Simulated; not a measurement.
# Do the potentials matter for GW? Te (P3_121) at Γ

Aim: G0W0 levels of Te (P3_121) at Γ with PAW set soft_1, hard PAW, norm-conserving and all-electron data.

Program: an electronic-structure code. Level of theory: G0W0 on PBE, plane waves, several kinds of atomic data. Results are calculated unless marked as measured.

### 1. Starting point

The structure is trigonal, space group P3_121 (No. 152). The conventional cell has a = 4.457 Å, b = 4.457 Å, c = 5.929 Å, α = 90.00°, β = 90.00°, γ = 120.00°. Nearest to Te lie 2 Te at 2.84 Å.

The cell and positions come from the Crystallography Open Database and are kept as given unless a step says otherwise. Spin-orbit coupling is left out unless a step names it.

### 2. PAW set soft_1 data

Now the one-shot GW correction: screening in the RPA, then the self-energy of the levels asked for. This step takes PAW set soft_1 files.

This step: G0W0 on PBE, plane waves, PAW; PAW set soft_1.

File input.yaml:

```yaml
crystal:
  lattice:
    - [4.4572, 0.0, 0.0]
    - [-2.2286, 3.8600484297, 0.0]
    - [0.0, 0.0, 5.929]
  atoms:
    - { symbol: Te, position: [0.2633, 0.0, 0.3333333333] }
    - { symbol: Te, position: [0.0, 0.2633, 0.6666666667] }
    - { symbol: Te, position: [0.7367, 0.7367, 0.0] }
kpoints:
  mp_grid: { grid: [6, 6, 2] }
hamiltonian:
  xc: pbe
  pseudopotentials: { kind: paw, paw: { folder: soft_1 } }
scf:
  occupations: { method: fixed }
gw:
  n_empty_bands: 425
  ecut_chi: 150.0
  qp_bands: [v6, c3]
  qp_kpoints: [[0, 0, 0]]
  screening: { model: contour_deformation }
```

The run is started by

```console
> dft run input.yaml --threads 2 --pin off --max-ram 73728MiB --backend cuda --events-out ev --progress --plain --runs-dir out --devices 1 --max-vram 13GiB
```

Numbers of over 12 decimals in the logs are rounded to 6 here.

The log of the run:

```text
GPUs: using 1 of 1 available (devices: 1).
Engine: dft, x86_64-unknown-linux-gnu
Pseudopotentials: kind: paw
Pseudopotential: Te, paw, valence charge 16, recommended cutoff 420 eV (normal), soft_1/Te.paw
Functional definition: PBE
  parameter kappa = 0.804
  parameter beta = 0.066725
  exchange = pbe_x(kappa = kappa, mu = beta*pi^2/3)
  correlation = pbe_c(beta = beta)
device memory: the entry about to start is reckoned to put 0.9 GiB on a device that reports 50.4 GiB free (of which the cap on the GPU budget leaves the run 13.0 GiB)
GPU FFT provider: cuFFT
GPU libraries: cuBLAS 13.8.2, cuFFT 12.4.0, cuSOLVER 12.3.4
Crystal: 3 atoms, lattice volume = 102.008 Å³
Basis set: ecut = 420 eV, 2017 PW (Γ)
Bands: 29, of which v1, the nominal top of the filled ones, is band 24 counted from 1 (23 counted from 0)
Symmetry: 6 space group operations
Space group: P3121 (ITA 152), of the structure as read, at distance tolerance 4.7e-5 Å
k-points: 14 of 72 (time reversal used)
Non-local potential: Te, projectors of the file, l = 0: 2, l = 1: 2, l = 2: 2, l = 3: 1
PAW form: soft (Blöchl's): semilocal exchange-correlation on the pseudo side does not see the compensation charge
PAW one-centre angular grid: Te, 590 points (default); XC on 64 Gauss nodes
Initial density: superposition of atomic densities (chi_scale 0.1, normalization cell)
Initial wavefunctions: pseudopotential atomic-orbital guess
GPU buffer pool allocated for 36000 grid points (all kernels)
GPU transforms: local potential and band sums: pruned to the plane-wave sphere, on 30×30×40
Functional: x = pbe(κ = 0.804, μ = 0.219515), c = pbe(β = 0.066725)
SCF iter   1: F=—  HF=-20940.143613 eV  |F-HF|=—  |Δ(HF+E_count)|=         —  Δρ=1.60e-2  dr2=1.90e-1  ethr=3.10e-3  ⟨swp⟩=4.8  Hψ=1564  notcnv=0  defer=39
preconditioner: auto → Resta (q_TF=auto, 2.406 Å⁻¹)  ε∞=4.2  [insulator: Δε(μ)=0.240 eV  Ē_g=8.675 eV  n_scr=22 (ndim 8)  ℏωp=15.6 eV  f_vac=0.011  ε∞_Penn≈4.2]
SCF iter   2: F=—  HF=-20940.129380 eV  |F-HF|=—  |Δ(HF+E_count)|=   1.42e-2  Δρ=9.35e-3  dr2=6.44e-2  ethr=3.97e-4  ⟨swp⟩=2.0  Hψ=548  notcnv=0  defer=40
SCF iter   3: F=—  HF=-20940.127262 eV  |F-HF|=—  |Δ(HF+E_count)|=   2.12e-3  Δρ=8.69e-4  dr2=6.81e-4  ethr=1.34e-4  ⟨swp⟩=3.0  Hψ=592  notcnv=0  defer=40
SCF iter   4: F=—  HF=-20940.127636 eV  |F-HF|=—  |Δ(HF+E_count)|=   3.75e-4  Δρ=3.03e-4  dr2=8.83e-5  ethr=1.42e-6  ⟨swp⟩=2.0  Hψ=758  notcnv=0  defer=40
SCF iter   5: F=—  HF=-20940.127724 eV  |F-HF|=—  |Δ(HF+E_count)|=   8.78e-5  Δρ=1.05e-4  dr2=1.57e-5  ethr=1.84e-7  ⟨swp⟩=3.1  Hψ=743  notcnv=0  defer=40
SCF iter   6: F=—  HF=-20940.127744 eV  |F-HF|=—  |Δ(HF+E_count)|=   2.01e-5  Δρ=2.72e-5  dr2=1.03e-6  ethr=3.27e-8  ⟨swp⟩=2.0  Hψ=518  notcnv=0  defer=40
SCF iter   7: F=-20940.127746 eV  HF=-20940.127746 eV  |F-HF|=4.80e-8  |Δ(HF+E_count)|=   1.99e-6  Δρ=4.53e-6  dr2=2.02e-8  ethr=2.08e-10  ⟨swp⟩=13.7  Hψ=2207  notcnv=0
SCF 1 converged in 7 iterations: F = -20940.127746 eV  dr2 = 2.02e-8
[...]
device memory: the entry about to start is reckoned to put 1.0 GiB on a device that reports 50.4 GiB free (of which the cap on the GPU budget leaves the run 13.0 GiB)
NSCF: frozen V_eff on 14 k-points, pencils in batches of 32, up to order 116
[...]
device memory: the entry about to start is reckoned to put 4.2 GiB on a device that reports 52.0 GiB free (of which the cap on the GPU budget leaves the run 13.0 GiB)
NSCF: frozen V_eff on 14 k-points
G₀W₀ screening: q 1/14
[... further progress lines ...]
SCF converged after 7 iterations
Free energy (F): -20940.127746 eV
Harris-Foulkes:  -20940.127746 eV  (|F-HF|=4.80e-8)
Internal energy: -20940.127746 eV  (E = F + TS)
E sigma→0 (E₀):  -20940.127746 eV
Fermi energy:    8.709170 eV
--- Per-component energies (eV) ---
  E_band       = -799.940859
  E_kinetic    = 515.318962
  E_local      = -4948.584485  (includes V_loc(G=0)·N_el)
  E_nonlocal   = 194.346323
  E_hartree    = 2461.317104
  E_xc         = -367.789842
  E_vxc        = -305.953845  (∫ρ·V_xc dr)
  E_paw        = -14007.836247  (= ΣΔE_a)
  E_vpaw       = -1177.702748  (= ΣTr[D̂ρ^β])
  E_aug_tail   = 0.000270  (compensation charges beyond the density's cutoff)
  E_ewald      = -4786.899832
  E_smearing   = -0.000000  (= −TS)
  E_closure    = 0.000000  (closes the sum)
  Σ components = -20940.127746   (vs F -20940.127746, Δ=0.00e0)
--- Band table (eV; the first three rows and the last of 14) ---
  k-point 0: bands = [... 20 lower, 5.9216, 7.0688, 7.0688, 7.9718, 9.7624, 9.7624, 10.3869, 13.7008, ... 1 higher]
  k-point 1: bands = [... 20 lower, 6.0572, 7.3832, 7.6656, 7.6656, 9.2638, 9.3237, 9.3237, 12.7720, ... 1 higher]
  k-point 2: bands = [... 20 lower, 5.6170, 7.4489, 7.8001, 7.9455, 9.5977, 9.6989, 10.2792, 13.1528, ... 1 higher]
  k-point 13: bands = [... 20 lower, 3.7402, 7.6745, 8.7092, 8.7092, 8.8931, 10.1689, 10.1689, 14.6193, ... 1 higher]
--- G₀W₀: contour deformation, 9 samples at zero and on the imaginary axis and 1 off it, 72 q-points, 425 empty bands' worth ---
  eigenvalues of the whole cell's RPA ε∞ on this k-mesh (on a slab, of 1 + 4πα/V) = 53.2796, 617.7202, 617.7202; static W/v taken at q = 0 is 0.004194
  bands read: the sum over 449 bands ends inside a degenerate multiplet in 3 slots, whose members it reads at an even weight; the widest, k=0: bands 449 to 450 (counted from 1) at 1/2 each
  `?` marks the rows in doubt; gw_qp.tsv's column doubts and the gw_qp event give each row's grounds
    ik  band        ε_KS         Σx   Σc(E_QP)       V_xc       Z   E_QP_lin       E_QP  E_QP is
     0    19      5.6387   -15.6882     2.0135   -13.3261  0.6787     5.2686     5.2901  root ?
     0    20      5.9216   -16.2217     1.4613   -14.4281  0.6994     5.5704     5.5893  root ?
     0    21      5.9216   -16.2217     1.4613   -14.4281  0.6994     5.5704     5.5893  root ?
     0    22      7.0688   -15.1303     1.6158   -13.1491  0.6836     6.6767     6.7034  root ?
     0    23      7.0688   -15.1303     1.6158   -13.1491  0.6836     6.6767     6.7034  root ?
     0    24      7.9718   -15.1991     1.2662   -13.5481  0.7061     7.5570     7.5870  root ?
     0    25      9.7624   -10.8666    -3.5107   -14.2643  0.7091     9.6505     9.6493  root
     0    26      9.7624   -10.8666    -3.5107   -14.2643  0.7091     9.6505     9.6493  root
     0    27     10.3869   -10.1419    -3.9094   -13.9451  0.7029    10.2818    10.2807  root
```

The job ended after 16 s (1 × NVIDIA H100 80GB HBM3 (shared by 6 runs) with 2 threads of AMD EPYC 7R13 (Zen 3), shared host; peak memory 1.4 GiB; 22 s of CPU time).

Numbers from this step:

```yaml
bands_summed: 449
rpa_eps_infinity_on_this_mesh_eigenvalues: 53.28, 617.7, 617.7
plane_waves_in_the_screening_matrix: 449
q_points_in_the_mesh: 72
least_direct_g0w0_gap_on_the_computed_points: 2.062 eV
```

### 3. Hard PAW data

This step: G0W0 on PBE, plane waves, PAW.

input.yaml: that of step 2 with these lines changed.

```diff
@@ -13,3 +13,3 @@
   xc: pbe
-  pseudopotentials: { kind: paw, paw: { folder: soft_1 } }
+  pseudopotentials: { kind: paw, source: dft }
 scf:
```

The log of the run:

```text
GPUs: using 1 of 1 available (devices: 1).
[...]
GPU FFT provider: cuFFT
GPU libraries: cuBLAS 13.8.2, cuFFT 12.4.0, cuSOLVER 12.3.4
Crystal: 3 atoms, lattice volume = 102.008 Å³
Basis set: ecut = 640 eV, 3727 PW (Γ)
Bands: 29, of which v1, the nominal top of the filled ones, is band 24 counted from 1 (23 counted from 0)
[... 1 set-up line left out ...]
[...]
k-points: 14 of 72 (time reversal used)
[...]
GPU buffer pool allocated for 80000 grid points (all kernels)
[...]
SCF iter   1: F=—  HF=-20947.158584 eV  |F-HF|=—  |Δ(HF+E_count)|=         —  Δρ=1.58e-2  dr2=1.88e-1  ethr=3.10e-3  ⟨swp⟩=5.0  Hψ=1437  notcnv=0  defer=40
[...]
SCF iter   7: F=-20947.140445 eV  HF=-20947.140445 eV  |F-HF|=1.15e-8  |Δ(HF+E_count)|=   7.87e-7  Δρ=3.55e-6  dr2=1.03e-8  ethr=2.08e-10  ⟨swp⟩=12.1  Hψ=2316  notcnv=0
SCF 1 converged in 7 iterations: F = -20947.140445 eV  dr2 = 1.03e-8
[...]
NSCF: frozen V_eff on 14 k-points, pencils in batches of 32, up to order 116
[...]
NSCF: frozen V_eff on 14 k-points
G₀W₀ screening: q 1/14
[... further progress lines ...]
SCF converged after 7 iterations
Free energy (F): -20947.140445 eV
[...]
Internal energy: -20947.140445 eV  (E = F + TS)
E sigma→0 (E₀):  -20947.140445 eV
Fermi energy:    9.387485 eV
[...]
--- Band table (eV; the first three rows and the last of 14) ---
  k-point 0: bands = [... 20 lower, 6.6008, 7.7470, 7.7470, 8.6499, 10.4416, 10.4416, 11.0661, 14.3781, ... 1 higher]
  k-point 1: bands = [... 20 lower, 6.7360, 8.0610, 8.3436, 8.3436, 9.9433, 10.0035, 10.0035, 13.4502, ... 1 higher]
  k-point 2: bands = [... 20 lower, 6.2955, 8.1273, 8.4785, 8.6237, 10.2773, 10.3783, 10.9587, 13.8302, ... 1 higher]
  k-point 13: bands = [... 20 lower, 4.4179, 8.3528, 9.3875, 9.3875, 9.5726, 10.8487, 10.8487, 15.2962, ... 1 higher]
[...]
0    19      6.3174   -15.6824     1.9942   -13.3209  0.6798     5.9248     5.9501  root ?
     0    20      6.6008   -16.2182     1.4418   -14.4247  0.6997     6.2263     6.2489  root ?
     0    21      6.6008   -16.2182     1.4418   -14.4247  0.6997     6.2263     6.2489  root ?
     0    22      7.7470   -15.1260     1.6004   -13.1420  0.6839     7.3334     7.3633  root ?
     0    23      7.7470   -15.1260     1.6004   -13.1420  0.6839     7.3334     7.3633  root ?
     0    24      8.6499   -15.1967     1.2477   -13.5422  0.7062     8.2102     8.2431  root ?
     0    25     10.4416   -10.8669    -3.5365   -14.2613  0.7092    10.3012    10.2996  root
     0    26     10.4416   -10.8669    -3.5365   -14.2613  0.7092    10.3012    10.2996  root
     0    27     11.0661   -10.1412    -3.9348   -13.9411  0.7031    10.9328    10.9312  root
```

Run time: 21 s. Hardware: 1 × NVIDIA H100 80GB HBM3 (shared by 6 runs) with 2 threads; peak memory 1.7 GiB; 27 s of CPU time.

This step gave:

- bands summed: 449
- RPA ε∞ on this mesh (eigenvalues): 53.16, 606.0, 606.0
- plane waves in the screening matrix: 449
- q-points in the mesh: 72
- least direct G0W0 gap on the computed points: 2.057 eV

### 4. Norm-conserving data

This step: G0W0 on PBE, plane waves, norm-conserving pseudopotentials.

input.yaml: that of step 3 with these lines changed.

```diff
@@ -13,3 +13,3 @@
   xc: pbe
-  pseudopotentials: { kind: paw, source: dft }
+  pseudopotentials: { kind: nc }
 scf:
```

The log of the run:

```text
GPUs: using 1 of 1 available (devices: 1).
[...]
GPU FFT provider: cuFFT
GPU libraries: cuBLAS 13.8.2, cuFFT 12.4.0, cuSOLVER 12.3.4
Crystal: 3 atoms, lattice volume = 102.008 Å³
Basis set: ecut = 1120 eV, 8649 PW (Γ)
Bands: 29, of which v1, the nominal top of the filled ones, is band 24 counted from 1 (23 counted from 0)
[... 1 set-up line left out ...]
[...]
k-points: 14 of 72 (time reversal used)
[...]
0    23      7.3481   -15.1165     1.6238   -13.1405  0.6832     6.9741     6.9959  root ?
     0    24      8.2508   -15.1860     1.2772   -13.5403  0.7057     7.8589     7.8824  root ?
     0    25     10.0320   -10.8753    -3.4844   -14.2694  0.7083     9.9427     9.9417  root
     0    26     10.0320   -10.8753    -3.4844   -14.2694  0.7083     9.9427     9.9417  root
     0    27     10.6597   -10.1426    -3.8908   -13.9510  0.7028    10.5781    10.5774  root
[key lines of the parts left out:]
SCF converged after 7 iterations
Free energy (F): -8554.050644 eV
Fermi energy:    8.989108 eV
```

It took 26 s on 1 × NVIDIA H100 80GB HBM3 (shared by 6 runs) with 2 threads; peak memory 2.3 GiB; 33 s of CPU time.

This step gave:

```
bands summed                                 : 449
RPA ε∞ on this mesh (eigenvalues)            : 54.14, 751.6, 751.6
plane waves in the screening matrix          : 449
least direct G0W0 gap on the computed points : 2.059 eV
```

### 5. All-electron data

This step: G0W0 on PBE, plane waves, all-electron datasets made for the crystal.

input.yaml: that of step 4 with these lines changed.

```diff
@@ -13,3 +13,3 @@
   xc: pbe
-  pseudopotentials: { kind: nc }
+  pseudopotentials: { kind: all_electron }
 scf:
```

The log of the run:

```text
GPUs: using 1 of 1 available (devices: 1).
[...]
GPU FFT provider: cuFFT
GPU libraries: cuBLAS 13.8.2, cuFFT 12.4.0, cuSOLVER 12.3.4
Crystal: 3 atoms, lattice volume = 102.008 Å³
Basis set: ecut = 2805 eV, 34269 PW (Γ), exchange–correlation on 160×160×216 points (8 copies of the dense FFT grid, shifted against one another)
Bands: 94, of which v1, the nominal top of the filled ones, is band 78 counted from 1 (77 counted from 0)
[...]
0    76     12.6405   -15.1298     1.6140   -13.1519  0.6864    12.2412    12.2766  root
     0    77     12.6405   -15.1298     1.6140   -13.1519  0.6864    12.2412    12.2766  root
     0    78     13.5423   -15.1956     1.2708   -13.5468  0.7068    13.1213    13.1644  root
     0    79     15.3388   -10.8433    -3.5281   -14.2528  0.7092    15.2215    15.2203  root
     0    80     15.3388   -10.8433    -3.5281   -14.2528  0.7092    15.2215    15.2203  root
     0    81     15.9642   -10.1131    -3.9263   -13.9281  0.7032    15.8542    15.8530  root
[key lines of the parts left out:]
SCF converged after 7 iterations
Free energy (F): -554653.068163 eV
Fermi energy:    14.281320 eV
```

Wall time 2.3 min (1 × NVIDIA H100 80GB HBM3 (shared by 6 runs) with 2 threads); peak memory 6.8 GiB.

This step gave:

```yaml
bands_summed: 503
rpa_eps_infinity_on_this_mesh_eigenvalues: 52.88, 571.6, 571.6
plane_waves_in_the_screening_matrix: 449
least_direct_g0w0_gap_on_the_computed_points: 2.056 eV
```

### 6. The levels at Γ

PBE levels at Γ, in eV from the top filled level at Γ, which need not be the valence top:

```csv
band,PAW set soft_1,hard PAW,norm-conserving,all-electron
v6,-2.333,-2.333,-2.333,-2.327
v5,-2.050,-2.049,-2.046,-2.043
v4,-2.050,-2.049,-2.046,-2.043
v3,-0.903,-0.903,-0.903,-0.902
v2,-0.903,-0.903,-0.903,-0.902
v1,0.000,0.000,0.000,0.000
c1,1.791,1.792,1.781,1.797
c2,1.791,1.792,1.781,1.797
c3,2.415,2.416,2.409,2.422
```

G0W0 levels at Γ, in eV from the top filled level at Γ, which need not be the valence top:

```csv
band,PAW set soft_1,hard PAW,norm-conserving,all-electron
v6,-2.297,-2.293,-2.297,-2.293
v5,-1.998,-1.994,-1.992,-1.992
v4,-1.998,-1.994,-1.992,-1.992
v3,-0.884,-0.880,-0.886,-0.888
v2,-0.884,-0.880,-0.886,-0.888
v1,0.000,0.000,0.000,0.000
c1,2.062,2.056,2.059,2.056
c2,2.062,2.056,2.059,2.056
c3,2.694,2.688,2.695,2.689
```

Times are wall times on 1 × NVIDIA H100 80GB HBM3 (shared by 6 runs) with 2 threads of AMD EPYC 7R13 (Zen 3), shared host, good to a factor of about two.

```csv
data,cutoff (eV),plane waves,electrons,time,host memory (GiB)
PAW set soft_1,420,2017,48.0,16 s,1.4
hard PAW,640,3727,48.0,21 s,1.7
norm-conserving,1120,8649,48.0,26 s,2.3
all-electron,2805,34269,156.0,2.3 min,6.8
```

### 7. What came out

| Item | Value |
| --- | --- |
| PAW set soft_1 | direct gap at Γ 2.06 eV (start 1.79 eV) |
| hard PAW | direct gap at Γ 2.06 eV (start 1.79 eV) |
| norm-conserving | direct gap at Γ 2.06 eV (start 1.78 eV) |
| all-electron | direct gap at Γ 2.06 eV (start 1.80 eV) |
| settings | 6×6×2 mesh, 425 empty bands, screening to 150 eV |

What this shows: Against the all-electron run, the direct G0W0 gap at Γ differs by +0.01 eV (PAW set soft_1), +0.001 eV (hard PAW) and +0.003 eV (norm-conserving), and the starting gap by −0.01, −0.005 and −0.02 eV. The largest difference in any level is +0.01 eV, for v3 on hard PAW data. All runs share mesh, empty bands and screening cutoff, which are modest; harder data converge more slowly in bands, so part of the differences is basis error. On this mesh the RPA ε∞ passes 90, more than nearly any semiconductor shows; a coarse mesh does this where one point with a narrow direct gap carries much weight. The screening is then too strong, and the G0W0 gap should not be taken as the material's. The many-body steps are scalar-relativistic: spin-orbit coupling is not in them.

[Paths, hosts, dates, memory and timing lines, banners, echoed tables and standing remarks are left out of the program output.]

[Logs are printed without paths, hosts, clocks, repeated set-up lines and the standing remarks that a program may print on its own settings, such as how far it seeks lower states.]

[Runs of the session that timed out or met a known fault of the program may be left out.]

[Cells called generated may have been cut or substituted from an entry of the Crystallography Open Database or the Materials Project.]

[Hosts, paths, dates, database ids (printed as entryN), source tags and the programs' standing remarks are cut or masked in the printed files.]
